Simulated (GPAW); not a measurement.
## C K-edge XANES of C on a Si site in ScSi2

Aim: near-edge spectra at the defect, next to it and farther off in C on a Si site in ScSi2.

Calculated with GPAW 26.7.0; X-ray absorption from dipole matrix elements to empty bands, plane-wave PAW PBE.

## Step 1: Set-up

The cell holds 18 atoms: 6 Sc, 1 C and 11 Si. Cell: a = 6.339 Å, b = 6.339 Å, c = 7.740 Å, α = 90.0°, β = 90.0°, γ = 60.0°. It derives from ScSi2. C on a Si site, neutral, in a 18-site supercell of ScSi2.

As a file:

```
Sc C Si
1.0
    -5.49000    3.16965    0.00000
    -5.49000   -3.16965    0.00000
     0.00000    0.00000    7.74000
Sc C Si
6 1 11
Cartesian
  0.0000 0.0000 0.0000
  -3.6600 0.0000 0.0000
  0.0000 0.0000 3.8700
  -7.3200 0.0000 0.0000
  -3.6600 0.0000 3.8700
  -7.3200 0.0000 3.8700
  -3.6600 -2.1131 1.9350
  -1.8300 1.0566 1.9350
  -3.6600 -2.1131 5.8050
  -5.4900 1.0566 1.9350
  -1.8300 1.0566 5.8050
  -5.4900 1.0566 5.8050
  -5.4900 -1.0566 1.9350
  -3.6600 2.1131 1.9350
  -5.4900 -1.0566 5.8050
  -1.8300 -1.0566 1.9350
  -3.6600 2.1131 5.8050
  -1.8300 -1.0566 5.8050
```

## Step 2: Relaxation

The cell was built by hand, so its atoms are relaxed first: near-edge features follow bond lengths closely.

Contents of relax.py:

```python
import numpy as np
from ase import Atoms
from ase.parallel import parprint, paropen
from gpaw import GPAW, PW, FermiDirac, Mixer, MixerDif, setup_paths
from ase.optimize import BFGS

atoms = Atoms('Sc6CSi11',
    cell=[[-5.49, 3.16965298, 0],
     [-5.49, -3.16965298, 0],
     [0, 0, 7.74]],
    scaled_positions=[[0, 0, 0],
     [0.3333333, 0.3333333, 0],
     [0, 0, 0.5],
     [0.6666667, 0.6666667, 0],
     [0.3333333, 0.3333333, 0.5],
     [0.6666667, 0.6666667, 0.5],
     [0, 0.6666667, 0.25],
     [0.3333333, 0, 0.25],
     [0, 0.6666667, 0.75],
     [0.6666667, 0.3333333, 0.25],
     [0.3333333, 0, 0.75],
     [0.6666667, 0.3333333, 0.75],
     [0.3333333, 0.6666667, 0.25],
     [0.6666667, 0, 0.25],
     [0.3333333, 0.6666667, 0.75],
     [0, 0.3333333, 0.25],
     [0.6666667, 0, 0.75],
     [0, 0.3333333, 0.75]],
    pbc=True)
atoms.calc = GPAW(legacy_gpaw=True, mode=PW(400, force_complex_dtype=True), xc='PBE', setups={},
    kpts={'size': (3, 3, 2), 'gamma': True}, occupations=FermiDirac(0.08),
    charge=0, mixer=Mixer(0.1, 5, 50), maxiter=150,
    convergence={'density': 0.0001, 'eigenstates': 1e-6}, txt='relax.txt')
steps = []
opt = BFGS(atoms, logfile='-')
opt.attach(lambda: steps.append([atoms.get_potential_energy(), float(np.linalg.norm(atoms.get_forces(), axis=1).max())]))
done = opt.run(fmax=0.06, steps=35)
out = dict(done=bool(done), steps=steps, frac=atoms.get_scaled_positions().tolist())
import json
with paropen('out.json', 'w') as f:
    json.dump(out, f)
```

Started as:

```bash
OMP_NUM_THREADS=1 mpirun -n 4 gpaw python relax.py
```

Numbers of over 12 decimals in the logs are rounded to 6 here.

The program printed:

```text
Input parameters:
  convergence: {density: 0.0001,
                eigenstates: 1e-06}
  kpts: {gamma: True,
         size: (3, 3, 2)}
  maxiter: 150
  mixer: {backend: pulay,
          beta: 0.1,
          method: separate,
          nmaxold: 5,
          weight: 50}
  mode: {ecut: 400.0,
         force_complex_dtype: True,
         name: pw}
  occupations: {fixmagmom: False,
                name: fermi-dirac,
[...]
17 Si   -0.02259   -0.01303    0.00000
Step     Time          Energy          fmax
BFGS:    0 01:15:59      -97.683320        4.019394
BFGS:    1 01:16:31      -98.310863        3.236687
BFGS:    2 01:17:07      -99.249946        0.420619
BFGS:    3 01:17:35      -99.272333        0.348303
BFGS:    4 01:17:58      -99.287257        0.306508
BFGS:    5 01:18:38      -99.346262        0.144302
BFGS:    6 01:19:04      -99.348302        0.083590
BFGS:    7 01:19:20      -99.348793        0.030061
[key lines of the parts left out:]
Converged after 9 iterations.
Dipole moment: (-2.073281, -1.196288, 3.703318) |e|*Ang
Free energy:    -99.348793
Fermi level: 9.36086
```

Wall time 4.1 min (4 MPI ranks of AMD EPYC 7R43, shared host); peak memory 0.26 GiB; 17 min of CPU time.

In 7 steps the energy fell by 1662 meV (energies extrapolated to zero smearing) and the largest force to 0.030 eV/Å. Atom 16 (Si; the text counts from 1, the script from 0) is among those that moved most, by 0.25 Å.

## Step 3: The field without a hole

A plain self-consistent run shows whether there is a gap, which decides the set-up of the core-hole run.

Contents of scf.py:

```python
import numpy as np
from ase import Atoms
from ase.parallel import parprint, paropen
from gpaw import GPAW, PW, FermiDirac, Mixer, MixerDif, setup_paths
from gpaw.test import gen
setup_paths.insert(0, '.')
gen('C', name='nch1s', xcname='PBE', corehole=(1, 0, 0), write_xml=True)
from gpaw.mpi import world
world.barrier()

atoms = Atoms('Sc6CSi11',
    cell=[[-5.49, 3.16965298, 0],
     [-5.49, -3.16965298, 0],
     [0, 0, 7.74]],
    scaled_positions=[[0.9999994, 0.0103195, 0.9956877],
     [0.343654, 0.3230124, 0.9956876],
     [0.9999994, 0.0103195, 0.5043123],
     [0.6563473, 0.6666667, 0.9956881],
     [0.343654, 0.3230124, 0.5043124],
     [0.6563473, 0.6666667, 0.5043119],
     [0.9999983, 0.6666686, 0.25],
     [0.3333336, 0.0000002, 0.25],
     [0.0000003, 0.6666663, 0.75],
     [0.666667, 0.3333325, 0.25],
     [0.3333329, 0.9999999, 0.75],
     [0.6666667, 0.3333337, 0.75],
     [0.2933958, 0.666667, 0.25],
     [0.706604, 0.9600628, 0.25],
     [0.3336754, 0.6666664, 0.75],
     [0.9999994, 0.3732713, 0.25],
     [0.6663252, 0.0003416, 0.75],
     [0, 0.3329915, 0.75]],
    pbc=True)
atoms.calc = calc = GPAW(legacy_gpaw=True, mode=PW(400, force_complex_dtype=True), xc='PBE', setups={6: 'nch1s'},
    kpts={'size': (5, 5, 4), 'gamma': True}, occupations=FermiDirac(0.05),
    charge=0, mixer=Mixer(0.1, 5, 50), maxiter=150,
    convergence={'density': 0.0001, 'eigenstates': 1e-6}, txt='scf.txt')
energy = atoms.get_potential_energy() + calc.get_reference_energy()
ef = calc.get_fermi_level()
out = dict(energy=energy, fermi=ef, forces=atoms.get_forces().tolist())
parprint(f'all-electron energy {energy:.4f} eV, Fermi level {ef:.4f} eV')
ev = np.array([[calc.get_eigenvalues(k, s) for k in range(len(calc.get_ibz_k_points()))] for s in range(calc.get_number_of_spins())])
out['homo'], out['lumo'], out['counts'] = ev[ev < ef].max(), ev[ev > ef].min(), sorted(set((ev < ef).sum((0, 2)).tolist()))
out['filled'] = (ev[:, 0] < ef).sum(1).tolist()
import json
with paropen('out.json', 'w') as f:
    json.dump(out, f)
```

Started as:

```bash
OMP_NUM_THREADS=1 mpirun -n 4 gpaw python scf.py
```

The program printed:

```text
Input parameters:
  convergence: {density: 0.0001,
                eigenstates: 1e-06}
  kpts: {gamma: True,
         size: (5, 5, 4)}
  maxiter: 150
  mixer: {backend: pulay,
          beta: 0.1,
          method: separate,
          nmaxold: 5,
          weight: 50}
  mode: {ecut: 400.0,
         force_complex_dtype: True,
         name: pw}
  occupations: {fixmagmom: False,
                name: fermi-dirac,
                width: 0.05}
  setups: {6: nch1s}
  xc: PBE

Initialize ...

[... PAW data sets ...]

Reference energy: -212510.713663  # eV

Spin-paired calculation

[... convergence settings ...]
Symmetries present (total): 1
  [... symmetry matrices ...]

100 k-points: 5 x 5 x 4 Monkhorst-Pack grid + [0.000000,0.000000,1/8]
51 k-points in the irreducible part of the Brillouin zone
       k-points in crystal coordinates                weights
   0:     0.00000000    0.00000000    0.00000000          1/100
   1:     0.00000000    0.00000000    0.25000000          2/100
   2:     0.00000000    0.00000000    0.50000000          1/100
   3:     0.00000000    0.20000000   -0.25000000          2/100
   4:     0.00000000    0.20000000    0.00000000          2/100
   5:     0.00000000    0.20000000    0.25000000          2/100
   6:     0.00000000    0.20000000    0.50000000          2/100
   7:     0.00000000    0.40000000   -0.25000000          2/100
   8:     0.00000000    0.40000000    0.00000000          2/100
   9:     0.00000000    0.40000000    0.25000000          2/100
          ...
  50:     0.40000000    0.40000000    0.50000000          2/100

Wave functions: Plane wave expansion
  Cutoff energy: 400.000 eV
  Number of coefficients (min, max): 4882, 4927
  Pulay-stress correction: 0.000000 eV/Ang^3 (de/decut=0.000000)
  Using FFTW library
  Wavefunction extrapolation:
    Improved wavefunction reuse through dual PAW basis

Occupation numbers: Fermi-Dirac:
  width: 0.0500  # eV

Eigensolver
   Davidson(niter=2)

Densities:
  Coarse grid: 30*30*36 grid
  Fine grid: 60*60*72 grid
  Total Charge: 0.000000

Density mixing:
  Method: separate
  Backend: pulay
  Linear mixing parameter: 0.1
  old densities: 5
  Width of damping distribution: 1.1
  Damping of long wavelength oscillations: 50

[... Hamiltonian set-up ...]
Number of atoms: 18
Number of atomic orbitals: 126
Number of bands in calculation: 73
Number of valence electrons: 114
Bands to converge: occupied

... initialized

Initializing position-dependent things.

Density initialized from atomic densities
Creating initial wave functions:
  73 bands from LCAO basis set

                    Sc

             Sc       Sc
                  Si    Si
                    Sc
            Si   Si  Si   Si
             Sc       Sc

         C    Si  Si       Si
        Si
                 Si

Atomic positions and initial magnetic moments

Positions:
   0 Sc    -5.546651    3.136942    7.706623    ( 0.0000,  0.0000,  0.0000)
   1 Sc    -3.659999    0.065427    7.706622    ( 0.0000,  0.0000,  0.0000)
   2 Sc    -5.546651    3.136942    3.903377    ( 0.0000,  0.0000,  0.0000)
   3 Sc    -7.263347   -0.032709    7.706626    ( 0.0000,  0.0000,  0.0000)
   4 Sc    -3.659999    0.065427    3.903378    ( 0.0000,  0.0000,  0.0000)
   5 Sc    -7.263347   -0.032709    3.903374    ( 0.0000,  0.0000,  0.0000)
   6 C     -9.150001    1.056539    1.935000    ( 0.0000,  0.0000,  0.0000)
[...]
15 Si    -7.539256    1.986511    1.935000    ( 0.0000,  0.0000,  0.0000)
  16 Si    -3.660001    2.110937    5.805000    ( 0.0000,  0.0000,  0.0000)
  17 Si    -1.828123   -1.055468    5.805000    ( 0.0000,  0.0000,  0.0000)

Unit cell:
           periodic     x           y           z      points  spacing
  1. axis:    yes   -5.490000    3.169653    0.000000    30     0.1830
  2. axis:    yes   -5.490000   -3.169653    0.000000    30     0.1830
  3. axis:    yes    0.000000    0.000000    7.740000    36     0.2150

  Lengths:   6.339306   6.339306   7.740000
  Angles:   90.000000  90.000000  60.000000

Effective grid spacing dv^(1/3) = 0.2026

iter:   1   -97.764867
iter:   2   -99.308543   +0.36  -1.22
iter:   3   -98.805058   -0.26  -1.26
iter:   4   -98.956696   -0.83  -1.41
iter:   5   -99.053971   -1.22  -1.46
iter:   6   -99.550814   -0.81  -1.54
iter:   7   -99.299190   -1.33  -1.87
iter:   8   -99.258301   -2.18  -2.17
iter:   9   -99.257981c  -2.47  -2.67
iter:  10   -99.267670c  -2.68  -2.83
iter:  11   -99.259298c  -3.04  -2.66
iter:  12   -99.260401c  -2.95  -3.01
iter:  13   -99.260099c  -3.63  -3.14
iter:  14   -99.260232c  -3.87  -3.35
iter:  15   -99.260231c  -4.01  -3.37
iter:  16   -99.260267c  -4.23  -3.55
iter:  17   -99.260315c  -4.55  -3.62
iter:  18   -99.260324c  -4.74  -3.77
iter:  19   -99.260343c  -4.76  -3.84
iter:  20   -99.260332c  -5.17  -4.00
iter:  21   -99.260335c  -5.38  -4.47c
iter:  22   -99.260343c  -5.57  -4.39c
iter:  23   -99.260345c  -5.78  -4.69c
iter:  24   -99.260345c  -6.01c -4.71c

Converged after 24 iterations.

Dipole moment: (-2.068597, -1.193571, 3.651382) |e|*Ang

Energy contributions relative to reference atoms: (reference = -212510.713663)

Kinetic:       +179.326902
Potential:     -131.755382
External:        +0.000000
XC:            -147.388963
Entropy (-ST):   -0.072849
Local:           +0.593523
SIC:             +0.000000
--------------------------
Free energy:    -99.296770
Extrapolated:   -99.260345

Showing only first 2 kpts
 Kpt  Band  Eigenvalues  Occupancy
  0    55      9.15515    1.99908
  0    56      9.92697    0.00086
  0    57      9.92699    0.00086
  0    58     10.07681    0.00004

  1    55      9.27905    1.98905
  1    56      9.84195    0.00468
  1    57      9.84196    0.00468
  1    58     10.27017    0.00000

Fermi level: 9.53914

No gap
No difference between direct/indirect transitions

Forces in eV/Ang:
  0 Sc    0.02459    0.01423   -0.05153
  1 Sc   -0.00001   -0.02844   -0.05153
  2 Sc    0.02459    0.01423    0.05153
  3 Sc   -0.02460    0.01421   -0.05155
  4 Sc   -0.00001   -0.02844    0.05153
  5 Sc   -0.02460    0.01421    0.05155
  6 C     0.00000    0.00013   -0.00000
[...]
15 Si   -0.05121   -0.02949    0.00000
 16 Si    0.00004    0.05135   -0.00000
 17 Si   -0.04452   -0.02568   -0.00000
Scalar-relativistic atomic PBE calculation for C (Carbon, Z=6)
Core hole in 1s state (1s occupation: 2.0)
300 radial gridpoints.
|------------------------------------------------|
|------------------------------------------------|
[... the atom generator's iteration count ...]

Energy contributions:
-------------------------
Kinetic:      +37.662629
XC:            -5.078007
Potential:    -70.349262
-------------------------
Total:        -37.764640

state      eigenvalue         ekin         rmax
-----------------------------------------------
1s^2.0 :   -10.046298    15.958807        0.174
2s^2.0 :    -0.505334     1.651367        1.213
2p^2.0 :    -0.194204     1.221141        1.203
-----------------------------------------------
(units: Bohr and Hartree)

Generating PAW setup
Kinetic energy of the core from tauc = 31.932223
Cutoffs:
rc(s)=1.200
rc(p)=1.200
rc(d)=1.200
rc(vbar)=1.080
rc(comp)=1.200
rc(nct)=1.200

Kinetic energy of the core states: 31.917614
Charge: 0.0
Core electrons: 2.0
Valence electrons: 4.0
Pseudo-core charge: 0.031265
Shape function alpha=6.944
Pseudo-electron charge 4.035260
state    eigenvalue         norm
--------------------------------
2s(2) :    -0.505334     1.046026
*s    :     0.494666
2p(2) :    -0.194204     0.955972
*p    :     0.805796
*d    :     0.000000
--------------------------------

Diagonalizing with gridspacing h=0.050

state   all-electron     PAW
-------------------------------
2s:      -0.505334    -0.505970
2p:      -0.194204    -0.194948
*d:                    0.044948
*f:                    0.074429
-------------------------------
all-electron energy -212609.9740 eV, Fermi level 9.5391 eV
```

The job ended after 3.4 min (4 MPI ranks; peak memory 0.4 GiB; 14 min of CPU time).

The mesh shows no gap, so the system is treated as a metal and the core electron is put at the Fermi level (neutral cell).

## Step 4: Cell without a hole, the energy reference

The photon energy needs a difference of total energies, so the cell and mesh of the coming hole run are first run without a hole.

scf.py, as its differences from that of step 3:

```diff
@@ -34,3 +34,3 @@
 atoms.calc = calc = GPAW(legacy_gpaw=True, mode=PW(400, force_complex_dtype=True), xc='PBE', setups={6: 'nch1s'},
-    kpts={'size': (5, 5, 4), 'gamma': True}, occupations=FermiDirac(0.05),
+    kpts={'size': (3, 3, 2), 'gamma': True}, occupations=FermiDirac(0.1),
     charge=0, mixer=Mixer(0.1, 5, 50), maxiter=150,
```

The program printed:

```text
Input parameters:
  convergence: {density: 0.0001,
                eigenstates: 1e-06}
  kpts: {gamma: True,
         size: (3, 3, 2)}
  maxiter: 150
  mixer: {backend: pulay,
          beta: 0.1,
          method: separate,
          nmaxold: 5,
          weight: 50}
  mode: {ecut: 400.0,
         force_complex_dtype: True,
         name: pw}
  occupations: {fixmagmom: False,
                name: fermi-dirac,
[...]
2s(2) :    -0.505334     1.046026
*s    :     0.494666
2p(2) :    -0.194204     0.955972
*p    :     0.805796
*d    :     0.000000
--------------------------------

Diagonalizing with gridspacing h=0.050

state   all-electron     PAW
-------------------------------
2s:      -0.505334    -0.505970
2p:      -0.194204    -0.194948
*d:                    0.044948
*f:                    0.074429
-------------------------------
all-electron energy -212609.9735 eV, Fermi level 9.3780 eV
[key lines of the parts left out:]
Converged after 24 iterations.
Dipole moment: (-2.071592, -1.195299, 3.699187) |e|*Ang
Free energy:    -99.400500
Fermi level: 9.37801
```

Elapsed: 54 s, on 4 MPI ranks; peak memory 0.26 GiB.

Reference energy: -212609.973 eV with the cores included.

(Continued in part 2 of 3.)

[Banner, clock and machine lines of the logs are left out without a mark of their own.]

[Logs are printed without paths, hosts, clocks, repeated set-up lines and the standing remarks that a program may print on its own settings, such as how far it seeks lower states.]

[Hosts, paths, dates, database ids (printed as entryN), source tags and the programs' standing remarks are cut or masked in the printed files.]

[Lists of maxima count a maximum above −3 eV only where it reaches 4 % of the highest in the window and stands out from its surroundings by 2 % of it (1.5 % where it reaches 55 %); shoulders and weaker maxima are passed over, and of the rest the first, up to two pre-edge ones and the few strongest are named.]
